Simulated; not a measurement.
# GeS (Pnma): spin-orbit coupling beyond the local functionals

Aim: the spin-orbit change of the gap of GeS (Pnma).

Program: an electronic-structure code. Level of theory: density functionals with and without spin-orbit coupling, plane waves, PAW. Results are calculated unless marked as measured.

**The experiments to reproduce.**

- Gap 1.78 eV: optical gap: neutral exciton X, direct transition at Gamma, polarized along armchair; exciton binding not added; photoluminescence and reflectance contrast; 5 K; bulk crystal (“Anisotropic Optical and Vibrational Properties of GeS”, 2021, pmc:8624986).

- Gap 1.778 eV: optical gap: free neutral exciton (X) energy extrapolated to 0 K, armchair polarized, from PL; temperature-dependent photoluminescence, O'Donnell fit; 0 K; bulk crystal (about 50 nm thick flake encapsulated in h-BN) (“Optical properties of orthorhombic germanium sulfide: Unveiling the Anisotropic Nature of Wannier Exciton”, 2023, arxiv:2305.00174).

This is a report of a sequence of runs, with most program output left out.

## (1) The starting structure

It takes space group Pnma (No. 62, orthorhombic). Conventional cell: a = 10.481 Å, b = 3.646 Å, c = 4.299 Å, α = 90.00°, β = 90.00°, γ = 90.00°. Nearest to Ge lie 3 S at 2.44 to 2.45 Å. Nearest to S lie 3 Ge at 2.44 to 2.45 Å. Farther neighbours and most contacts between anions are not listed.

The cell and positions come from the Crystallography Open Database and are kept as given unless a step says otherwise. The default PAW set here is soft_2. Its files were made with PBE.

## (2) HSE06, 2×4×4 mesh

This step: DFT, HSE06, plane waves, PAW.

input.yaml reads:

```yaml
crystal:
  lattice:
    - [10.481, 0.0, 0.0]
    - [0.0, 3.646, 0.0]
    - [0.0, 0.0, 4.299]
  atoms:
    - { symbol: Ge, position: [0.1221, 0.25, 0.1277] }
    - { symbol: Ge, position: [0.3779, 0.75, 0.6277] }
    - { symbol: Ge, position: [0.6221, 0.25, 0.3723] }
    - { symbol: Ge, position: [0.8779, 0.75, 0.8723] }
    - { symbol: S, position: [0.8495, 0.25, 0.5023] }
    - { symbol: S, position: [0.6505, 0.75, 0.0023] }
    - { symbol: S, position: [0.3495, 0.25, 0.9977] }
    - { symbol: S, position: [0.1505, 0.75, 0.4977] }
kpoints:
  mp_grid: { grid: [2, 4, 4] }
  band_path:
    path:
      - [0.0, 0.0, 0.0]
      - [0.5, 0.0, 0.0]
      - [0.5, 0.5, 0.0]
      - [0.0, 0.5, 0.0]
      - [0.0, 0.0, 0.5]
      - [0.5, 0.0, 0.5]
      - [0.5, 0.5, 0.5]
      - [0.0, 0.5, 0.5]
      - [0.0, 0.0, 0.3]
    npoints: 1
hamiltonian:
  xc: hse06
scf:
  occupations: { method: fixed }
  n_extra_bands: 6
output:
  eigenvalues: true
```

The run is started by

```console
$ dft run input.yaml --threads 3 --pin off --max-ram 92160MiB --backend cuda --events-out ev --progress --plain --runs-dir out --devices 1 --max-vram 13GiB
```

Run time: 43 s. Hardware: 1 × NVIDIA H100 80GB HBM3 (shared by 6 runs) with 3 threads of AMD EPYC 7R13 (Zen 3), shared host; peak memory 1.4 GiB.

Numbers from this step:

- gap: 1.669 eV
- valence top at: k = (0.000, 0.000, 0.300)
- conduction bottom at: Γ
- least direct gap: 1.709 eV
- exact-exchange fraction: 0.25

The gap is indirect, with the least direct gap 0.04 eV higher.

## (3) HSE06+SOC, 2×4×4 mesh

The many-body steps leave out spin-orbit coupling, so its effect is taken from a two-component run, with twice the bands.

This step: DFT, HSE06 with spin-orbit coupling, plane waves, PAW.

Changes to input.yaml since step 2:

```diff
@@ -32,3 +32,6 @@
   occupations: { method: fixed }
-  n_extra_bands: 6
+  n_extra_bands: 12
+magnetization:
+  noncollinear: true
+  spin_orbit: true
 output:
```

Wall time 2.5 min (1 × NVIDIA H100 80GB HBM3 (shared by 6 runs) with 3 threads); peak memory 2.4 GiB; 4.4 min of CPU time.

Numbers from this step:

```yaml
gap: 1.665 eV
valence_top_at: k = (0.000, 0.000, 0.300)
conduction_bottom_at: Γ
least_direct_gap: 1.704 eV
exact_exchange_fraction: 0.25
```

The gap is that of HSE06.

## (4) Together

Times are wall times on 1 × NVIDIA H100 80GB HBM3 (shared by 6 runs) with 3 threads of AMD EPYC 7R13 (Zen 3), shared host, good to a factor of about two.

```
level  gap (eV)  with coupling (eV)  change (eV)  time  with coupling
HSE06      1.67                1.66       −0.005  43 s        2.5 min
```

## (5) What came out

```json
{
 "HSE06": "1.67 eV",
 "HSE06+SOC": "1.66 eV"
}
```

What this shows: Spin-orbit coupling changes the gap by −0.005 eV and the least direct gap by −0.01 eV. Against experiment, by HSE06+SOC: the direct gap of 1.70 eV lies −0.08 eV from the measured 1.78 eV (exciton, 5 K, 2021); the direct gap of 1.70 eV lies −0.07 eV from the measured 1.778 eV (exciton, 0 K, encapsulated, 2023). An exciton line or allowed optical edge lies below the quasiparticle gap by the binding energy; a forbidden edge can push the onset above it. The lattice is static and excitons are left out.

[Paths, hosts, dates, memory and timing lines, banners, echoed tables and standing remarks are left out of the program output.]

[Logs are printed without paths, hosts, clocks, repeated set-up lines and the standing remarks that a program may print on its own settings, such as how far it seeks lower states.]

[Runs of the session that timed out or met a known fault of the program may be left out.]

[Cells called generated may have been cut or substituted from an entry of the Crystallography Open Database or the Materials Project.]

[Hosts, paths, dates, database ids (printed as entryN), source tags and the programs' standing remarks are cut or masked in the printed files.]
